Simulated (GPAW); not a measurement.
# Mg3CuN (model structure): what the settings do to the optical spectrum

Settings are changed, step by step, from a base run on Mg3CuN (model structure). The cell was made here by substitution or stacking, whether or not such a phase is known. It was built so: All Ag replaced by Cu and Mn replaced by Mg in the Pm-3m structure of Mn3AgN. The cell given below was relaxed beforehand with the unnamed code.

Program: GPAW 26.7.0. Level of theory: DFT, LDA, plane-wave PAW (GPAW data sets), scalar-relativistic, RPA, optical limit. Results are calculated unless marked as measured.

### 1. The starting structure

Symmetry: Pm-3m, No. 221, cubic system. The conventional cell has a = 4.147 Å, b = 4.147 Å, c = 4.147 Å, α = 90.00°, β = 90.00°, γ = 90.00°. Cu has 12 Mg at 2.93 Å nearest. Mg has 2 N at 2.07 Å nearest. N has 6 Mg at 2.07 Å nearest. All Ag replaced by Cu and Mn replaced by Mg in the Pm-3m structure of Mn3AgN. Farther neighbours and most contacts between anions are not listed.

As a file:

```cif
data_structure
_symmetry_space_group_name_H-M 'Pm-3m'
_symmetry_Int_Tables_number 221
_cell_length_a 4.1469
_cell_length_b 4.1469
_cell_length_c 4.1469
_cell_angle_alpha 90.000
_cell_angle_beta 90.000
_cell_angle_gamma 90.000
_cell_volume 71.31
loop_
_atom_site_label
_atom_site_type_symbol
_atom_site_symmetry_multiplicity
_atom_site_Wyckoff_symbol
_atom_site_fract_x
_atom_site_fract_y
_atom_site_fract_z
_atom_site_occupancy
Cu1 Cu 1 a 0.00000 0.00000 0.00000 1
Mg1 Mg 3 c 0.50000 0.50000 0.00000 1
N1 N 1 b 0.50000 0.50000 0.50000 1
```

### 2. Ground state

The self-consistent density comes first; it also tells whether there is a gap, which decides the occupations and the need for a Drude term.

This step: DFT, LDA, plane-wave PAW (GPAW data sets), scalar-relativistic, ground state (GPAW 26.7.0).

gs.py reads:

```python
from ase import Atoms
from ase.dft.bandgap import bandgap
from gpaw import GPAW, PW, FermiDirac

atoms = Atoms(['Cu', 'Mg', 'Mg', 'Mg', 'N'],
              cell=[[4.14686169, 0.00000000, 0.00000000],
                    [0.00000000, 4.14686169, 0.00000000],
                    [0.00000000, 0.00000000, 4.14686169]],
              scaled_positions=[[0.00000000, 1.00000000, 0.00000000],
                                [0.50000000, 0.50000000, 0.00000000],
                                [0.50000000, 0.00000000, 0.50000000],
                                [1.00000000, 0.50000000, 0.50000000],
                                [0.50000000, 0.50000000, 0.50000000]],
              pbc=[True, True, True])
atoms.calc = GPAW(mode=PW(400), xc='LDA', kpts={'size': (6, 6, 6), 'gamma': True},
                  occupations=FermiDirac(0.05), maxiter=150, txt='gs.txt')
print('energy (eV)', atoms.get_potential_energy())
print('Fermi level (eV)', atoms.calc.get_fermi_level())
print('valence electrons', atoms.calc.get_number_of_electrons())
print('gap (eV)', bandgap(atoms.calc, output=None)[0])
print('direct gap (eV)', bandgap(atoms.calc, direct=True, output=None)[0])
atoms.calc.write('gs.gpw')
```

Launch:

```bash
$ OMP_NUM_THREADS=1 python gs.py
```

Numbers of over 12 decimals in the logs are rounded to 6 here.

The program printed:

```text
__  _  _
 | _ |_)|_||  |
 |__||  | ||/\| - 26.7.0

Versions:
  Python: 3.12.14
  ASE:    3.29.0
  Numpy:  2.5.5
  Scipy:  1.18.1
  Libxc:  7.0.0

Input parameters:
  mode=PW(ecut=400.0),
  kpts=MonkhorstPack(size=(6, 6, 6), gamma=True),
  maxiter=150,
  occupations=Occupations(name='fermi-dirac', width=0.05, fixmagmom=False),
  xc=XC(name='LDA')

Diagonalizing LCAO Hamiltonian
Converting LCAO to pw mode
    .---------.
[...]
|          0 |       -69.186 |     2.000 |
|        ... |               |           |
|         14 |         1.647 |     2.000 |
|         15 |         1.647 |     2.000 |
[...]
|         29 |        13.314 |     0.000 |
|        ... |               |           |
|         31 |        14.537 |     0.000 |

No gap
No difference between direct/indirect transitions

--- standard output ---
energy (eV) -18.914719
Fermi level (eV) 5.427767
valence electrons 46.0
gap (eV) 0.0
direct gap (eV) 0.0
[key lines of the parts left out:]
Converged in 13 steps
Free energy:     -18.919239
dipole moment: (-15.119907, -15.119907, -15.119907)  # |e|*Ang
```

Wall time 16 s (1 thread of Arm Neoverse V2, shared host); peak memory 0.16 GiB.

This step gave:

```
energy       : -18.91 eV
Fermi energy : 5.428 eV
electrons    : 46
```

There are states at the Fermi level within the smearing, so the occupations stay smeared and the carriers get a Drude term.

### 3. Bands for the response

The response needs many more empty bands than the density does.

This step: DFT, LDA, plane-wave PAW (GPAW data sets), scalar-relativistic, bands at fixed density (GPAW 26.7.0).

nscf.py reads:

```python
from ase.dft.bandgap import bandgap
from gpaw import GPAW, FermiDirac

calc = GPAW('gs.gpw').fixed_density(kpts={'size': (8, 8, 8), 'gamma': True}, nbands=58, convergence={'bands': 52},
                                    occupations=FermiDirac(0.05), txt='nscf.txt')
print('gap (eV)', bandgap(calc, output=None)[0])
print('direct gap (eV)', bandgap(calc, direct=True, output=None)[0])
calc.write('full.gpw', mode='all')
```

Launch:

```bash
$ OMP_NUM_THREADS=1 python nscf.py
```

The program printed:

```text
Diagonalizing LCAO Hamiltonian
Converting LCAO to pw mode
convergence criteria:
- Maximum integral of absolute [eigenst]ate change: 4e-08 eV^2 / valence electron
maximum number of iterations: 150

SCF iterations
|iter     |      energy | eigst |  dens |
|iter:   1||             | +2.92 |       |
|iter:   2||             | +1.81 |       |
|iter:   3||             | +0.72 |       |
[...]
|iter:  11||             | -6.63 |       |
|iter:  12||             | -7.32 |       |
|iter:  13||             | -7.82c|       |
SCF steps: 13
  __  _  _
 | _ |_)|_||  |
 |__||  | ||/\| - 26.7.0

Versions:
  Python: 3.12.14
  ASE:    3.29.0
  Numpy:  2.5.5
  Scipy:  1.18.1
  Libxc:  7.0.0

Input parameters:
  mode=PW(ecut=400.0),
  convergence={'bands': 52},
  gpts=array([20, 20, 20]),
  kpts=MonkhorstPack(size=(8, 8, 8), gamma=True),
  maxiter=150,
  nbands=58,
  occupations=Occupations(name='fermi-dirac', width=0.05, fixmagmom=False),
  parallel={},
  xc=XC(name='LDA')

--- standard output ---
gap (eV) 0.0
direct gap (eV) 0.0
```

The job ended after 40 s (1 thread; peak memory 0.21 GiB).

### 4. Dielectric function, RPA

Transitions between filled and empty bands, summed over the zone, give the optical response, so mesh, band count and broadening shape it.

The induced potential is part of this response.

This step: DFT, LDA, plane-wave PAW (GPAW data sets), scalar-relativistic, RPA, optical limit (GPAW 26.7.0).

df.py reads:

```python
from gpaw.response.df import DielectricFunction

df = DielectricFunction('full.gpw', frequencies={'type': 'nonlinear', 'domega0': 0.03, 'omega2': 8},
                        ecut=30,
                        eta=0.1,
                        nbands=52,
                        rate=0.2,
                        txt='df.txt')
for direction in ['x']:
    df.get_dielectric_function(xc='RPA', direction=direction, filename=f'df_{direction}.csv')
```

Launch:

```bash
$ OMP_NUM_THREADS=1 python df.py
```

The program printed:

```text
Using integrator: PointIntegrator
NonLinearFrequencyDescriptor(from 0.000 to 102.839 eV, 543 points)
Nonperiodic BCs:  [False False False]
Using integrator: PointIntegrator
NonLinearFrequencyDescriptor(from 0.000 to 102.839 eV, 543 points)
Nonperiodic BCs:  [False False False]
Using integrator: PointIntegrator

Calculating chi0 body with:
    Ground state adapter containing:
    Number of spins: 1
    Number of kpoints: 512
    Number of irreducible kpoints: 35
    Number of completely occupied states: 22
    Number of partially occupied states: 25

[...]
Integral kind: spectral function wings

Calculating drude chi0 with:
    Number of frequency points:543
    Plasma frequency decay rate: 0.2 eV

    Ground state adapter containing:
    Number of spins: 1
    Number of kpoints: 512
    Number of irreducible kpoints: 35
    Number of completely occupied states: 22
    Number of partially occupied states: 25

Symmetries of q_c:
    Direct symmetries (Uq -> q): 48
    Indirect symmetries (TUq -> q): 0
In total 48 allowed symmetries.

35 groups of equivalent kpoints. 93.1640625% reduction.

Integral kind: intraband
Plasma frequency:
[[4.2+0.j 0. +0.j 0. +0.j]
 [0. +0.j 4.2+0.j 0. +0.j]
 [0. +0.j 0. +0.j 4.2+0.j]]
```

The job ended after 8.5 s (1 thread; peak memory 0.27 GiB).

Numbers from this step:

```
centre of weight of the strongest loss peak in the window : 14.41 eV
```

The Im ε, E ∥ x has structure finer than the step of the table below, so its rows give means over 0.5 eV, whole bins alone (the curve runs from 0.619 to 19.9 eV). Peaks (eV: height): 1.18: 29.3, 1.63: 22.5, 2.70: 10.9, 4.07: 7.36.

Sum at mesh points, not converged in k. Table of Im ε, E ∥ x by photon energy; means over each step:

photon energy (eV), Im ε, E ∥ x and a bar:
```
      1.0       24.4 ##############################
      1.5       19.5 ########################
      2.0       13.6 ################
      2.5        8.1 ##########
      3.0        7.6 #########
      3.5        4.8 ######
      4.0        5.5 ######
      4.5        5.3 ######
      5.0        4.6 #####
      5.5        4.6 #####
      6.0        3.3 ####
      6.5        2.2 ##
      7.0        1.7 ##
      7.5        1.5 #
      8.0        2.0 ##
      8.5        1.7 ##
      9.0        1.8 ##
      9.5        1.5 ##
     10.0        1.1 #
     10.5        1.1 #
     11.0        1.1 #
     11.5        1.0 #
     12.0        1.0 #
     12.5        0.7 
     13.0        0.7 #
     13.5        0.6 
     14.0        0.5 
     14.5        0.4 
     15.0        0.5 
     15.5        0.4 
     16.0        0.4 
     16.5        0.3 
     17.0        0.3 
     17.5        0.4 
     18.0        0.4 
     18.5        0.4 
     19.0        0.4 
     19.5        0.3
```

### 5. Fewer bands

Transitions reach only as high as the empty bands summed, and the bands left out also lower the static response.

Changes to df.py since step 4:

```diff
@@ -5,3 +5,3 @@
                         eta=0.1,
-                        nbands=52,
+                        nbands=32,
                         rate=0.2,
```

Launch:

```bash
$ OMP_NUM_THREADS=1 python df.py
```

The program printed:

```text
Using integrator: PointIntegrator
NonLinearFrequencyDescriptor(from 0.000 to 88.070 eV, 529 points)
Nonperiodic BCs:  [False False False]
Using integrator: PointIntegrator
NonLinearFrequencyDescriptor(from 0.000 to 88.070 eV, 529 points)
Nonperiodic BCs:  [False False False]
Using integrator: PointIntegrator

Calculating chi0 body with:
    Ground state adapter containing:
    Number of spins: 1
    Number of kpoints: 512
    Number of irreducible kpoints: 35
    Number of completely occupied states: 22
    Number of partially occupied states: 25

[...]
Integral kind: spectral function wings

Calculating drude chi0 with:
    Number of frequency points:529
    Plasma frequency decay rate: 0.2 eV

    Ground state adapter containing:
    Number of spins: 1
    Number of kpoints: 512
    Number of irreducible kpoints: 35
    Number of completely occupied states: 22
    Number of partially occupied states: 25

Symmetries of q_c:
    Direct symmetries (Uq -> q): 48
    Indirect symmetries (TUq -> q): 0
In total 48 allowed symmetries.

35 groups of equivalent kpoints. 93.1640625% reduction.

Integral kind: intraband
Plasma frequency:
[[4.2+0.j 0. +0.j 0. +0.j]
 [0. +0.j 4.2+0.j 0. +0.j]
 [0. +0.j 0. +0.j 4.2+0.j]]
```

It took 5.1 s on 1 thread; peak memory 0.27 GiB.

The runs together. Table of Im ε by photon energy; read off at these points:

```tsv
photon energy (eV)	base run	fewer bands
1.00	19.0	19.0
1.18	29.2	29.2
1.50	18.4	18.4
1.63	22.4	22.5
2.00	14.6	14.7
2.50	6.44	6.33
2.70	10.8	10.6
3.00	7.11	7.00
3.50	4.29	4.31
4.00	6.23	6.20
4.07	7.34	7.31
4.50	4.81	4.87
5.00	4.53	4.55
5.50	4.90	4.98
6.00	3.30	3.40
6.50	2.21	2.27
7.00	1.83	1.89
7.50	1.43	1.48
8.00	2.14	2.21
8.50	1.73	1.81
9.00	1.73	-
9.50	1.55	-
10.00	1.10	-
10.50	1.11	-
11.00	1.06	-
11.50	0.938	-
12.00	0.964	-
12.50	0.634	-
13.00	0.726	-
13.50	0.643	-
14.00	0.538	-
14.50	0.448	-
15.00	0.477	-
15.50	0.387	-
16.00	0.401	-
16.50	0.327	-
17.00	0.343	-
17.50	0.377	-
18.00	0.434	-
18.50	0.380	-
19.00	0.385	-
19.50	0.354	-
```

The most distinct maxima of the Im ε (base run) lie at 1.18, 1.63, 2.70 and 4.07 eV, the highest at 1.18 eV. 

### 6. Another setting tried

In this try the input is made faulty on purpose, to show what that does.

Changes to df.py since step 5:

```diff
@@ -5,6 +5,6 @@
                         eta=0.1,
-                        nbands=32,
+                        nbands=52,
                         rate=0.2,
                         txt='df.txt')
-for direction in ['x']:
+for direction in ['w']:
     df.get_dielectric_function(xc='RPA', direction=direction, filename=f'df_{direction}.csv')
```

Launch:

```bash
$ OMP_NUM_THREADS=1 python df.py
```

The program printed:

```text
Using integrator: PointIntegrator
NonLinearFrequencyDescriptor(from 0.000 to 102.839 eV, 543 points)
Nonperiodic BCs:  [False False False]
Using integrator: PointIntegrator
NonLinearFrequencyDescriptor(from 0.000 to 102.839 eV, 543 points)
Nonperiodic BCs:  [False False False]
Using integrator: PointIntegrator

Calculating chi0 body with:
    Ground state adapter containing:
    Number of spins: 1
    Number of kpoints: 512
    Number of irreducible kpoints: 35
    Number of completely occupied states: 22
    Number of partially occupied states: 25

    Linear response parametrization:
    q_c: [0.0, 0.0, 0.0]
    Number of frequency points: 543
    Planewave cutoff: 30.0
    Number of bands: 52
    Number of planewaves: 27
    Broadening (eta): 0.1

Integrating chi0 body.

Symmetries of q_c:
    Direct symmetries (Uq -> q): 48
    Indirect symmetries (TUq -> q): 0
In total 48 allowed symmetries.

35 groups of equivalent kpoints. 93.1640625% reduction.

Integral kind: spectral function

Calculating chi0 optical extensions with:
    Ground state adapter containing:
    Number of spins: 1
    Number of kpoints: 512
    Number of irreducible kpoints: 35
    Number of completely occupied states: 22
    Number of partially occupied states: 25

    Linear response parametrization:
    Number of frequency points: 543
    Planewave cutoff: 30.0
    Number of bands: 52
    Number of planewaves: 27
    Broadening (eta): 0.1
Integrating chi0 head and wings.

Symmetries of q_c:
    Direct symmetries (Uq -> q): 48
    Indirect symmetries (TUq -> q): 0
In total 48 allowed symmetries.

35 groups of equivalent kpoints. 93.1640625% reduction.

Integral kind: spectral function wings

Calculating drude chi0 with:
    Number of frequency points:543
    Plasma frequency decay rate: 0.2 eV

    Ground state adapter containing:
    Number of spins: 1
    Number of kpoints: 512
    Number of irreducible kpoints: 35
    Number of completely occupied states: 22
    Number of partially occupied states: 25

Symmetries of q_c:
    Direct symmetries (Uq -> q): 48
    Indirect symmetries (TUq -> q): 0
In total 48 allowed symmetries.

35 groups of equivalent kpoints. 93.1640625% reduction.

Integral kind: intraband
Plasma frequency:
[[4.2+0.j 0. +0.j 0. +0.j]
 [0. +0.j 4.2+0.j 0. +0.j]
 [0. +0.j 0. +0.j 4.2+0.j]]

--- standard output ---
[traceback left out]
KeyError: 'w'
```

It took 8.5 s on 1 thread; peak memory 0.27 GiB.

The run ended with an error.

The fault put into the input: a direction that is no axis.

The cure is to go back to the base run's input.

### 7. Broadening, 0.3 eV

Only the lines' width or shape changes, not the transitions.

df.py reads:

```python
from gpaw.response.df import DielectricFunction

df = DielectricFunction('full.gpw', frequencies={'type': 'nonlinear', 'domega0': 0.03, 'omega2': 8},
                        ecut=30,
                        eta=0.3,
                        nbands=52,
                        rate=0.2,
                        txt='df.txt')
for direction in ['x']:
    df.get_dielectric_function(xc='RPA', direction=direction, filename=f'df_{direction}.csv')
```

Launch:

```bash
$ OMP_NUM_THREADS=1 python df.py
```

The program printed:

```text
Using integrator: PointIntegrator
NonLinearFrequencyDescriptor(from 0.000 to 102.839 eV, 543 points)
Nonperiodic BCs:  [False False False]
Using integrator: PointIntegrator
NonLinearFrequencyDescriptor(from 0.000 to 102.839 eV, 543 points)
Nonperiodic BCs:  [False False False]
Using integrator: PointIntegrator

Calculating chi0 body with:
    Ground state adapter containing:
    Number of spins: 1
    Number of kpoints: 512
    Number of irreducible kpoints: 35
    Number of completely occupied states: 22
    Number of partially occupied states: 25

[...]
Integral kind: spectral function wings

Calculating drude chi0 with:
    Number of frequency points:543
    Plasma frequency decay rate: 0.2 eV

    Ground state adapter containing:
    Number of spins: 1
    Number of kpoints: 512
    Number of irreducible kpoints: 35
    Number of completely occupied states: 22
    Number of partially occupied states: 25

Symmetries of q_c:
    Direct symmetries (Uq -> q): 48
    Indirect symmetries (TUq -> q): 0
In total 48 allowed symmetries.

35 groups of equivalent kpoints. 93.1640625% reduction.

Integral kind: intraband
Plasma frequency:
[[4.2+0.j 0. +0.j 0. +0.j]
 [0. +0.j 4.2+0.j 0. +0.j]
 [0. +0.j 0. +0.j 4.2+0.j]]
```

Wall time 8.3 s (1 thread); peak memory 0.27 GiB.

This step gave:

```
centre of weight of the strongest loss peak in the window : 14.46 eV
```

The Im ε has structure finer than the step of the table below, so its rows give means over 1 eV, whole bins alone (the curve runs from 0.619 to 19.9 eV). Peaks (eV: height): base run 1.2: 29.3, 1.6: 22.5, 2.7: 10.9, 4.1: 7.36.

The runs together. Im ε against photon energy; means over each step:

```tsv
photon energy (eV)	base run	broadening, 0.3 eV
2	13.6	12.5
3	7.43	7.12
4	5.28	5.24
5	4.67	4.59
6	3.28	3.28
7	1.75	1.94
8	1.87	1.85
9	1.78	1.71
10	1.17	1.24
11	1.05	1.07
12	0.897	0.910
13	0.711	0.721
14	0.525	0.554
15	0.436	0.457
16	0.378	0.395
17	0.342	0.362
18	0.397	0.395
19	0.389	0.380
```

The centre of weight of the strongest loss peak goes from 14.4 to 14.5 eV, at about the same cost with the bands' step included (this step alone took 8.3 s, against 8.5 s).

### 8. Summary of results

| Quantity | Value |
| --- | --- |
| centre of weight of the strongest loss peak in the window, first axis | 14.4 eV |

In words: The centre of weight of the loss peak changes by under 1 % in “broadening, 0.3 eV”. The carriers' damping of 0.2 eV is typed, not computed; it shapes the response at the lowest energies. In this version of GPAW the matrix elements of the optical limit are incomplete, which can lower ε − 1 by up to a tenth where first-row anions or d states rule, and shift it by more in d metals. GPAW's carrier term has the form −ωp²/(ω + i·rate)², which damps like twice the rate and fails at low energy, so the curves leave the lowest energies out. In the base run the sum runs over mesh points 0.19 Å⁻¹ apart with no interpolation, so peaks are partly noise of the mesh, and the Drude plasma energy, a sum over the Fermi surface, isn't converged.

[Machine, clock and banner lines and Python warnings are left out of the logs.]

[Logs are printed without paths, hosts, clocks, repeated set-up lines and the standing remarks that a program may print on its own settings, such as how far it seeks lower states.]

[Hosts, paths, dates, database ids (printed as entryN), source tags and the programs' standing remarks are cut or masked in the printed files.]
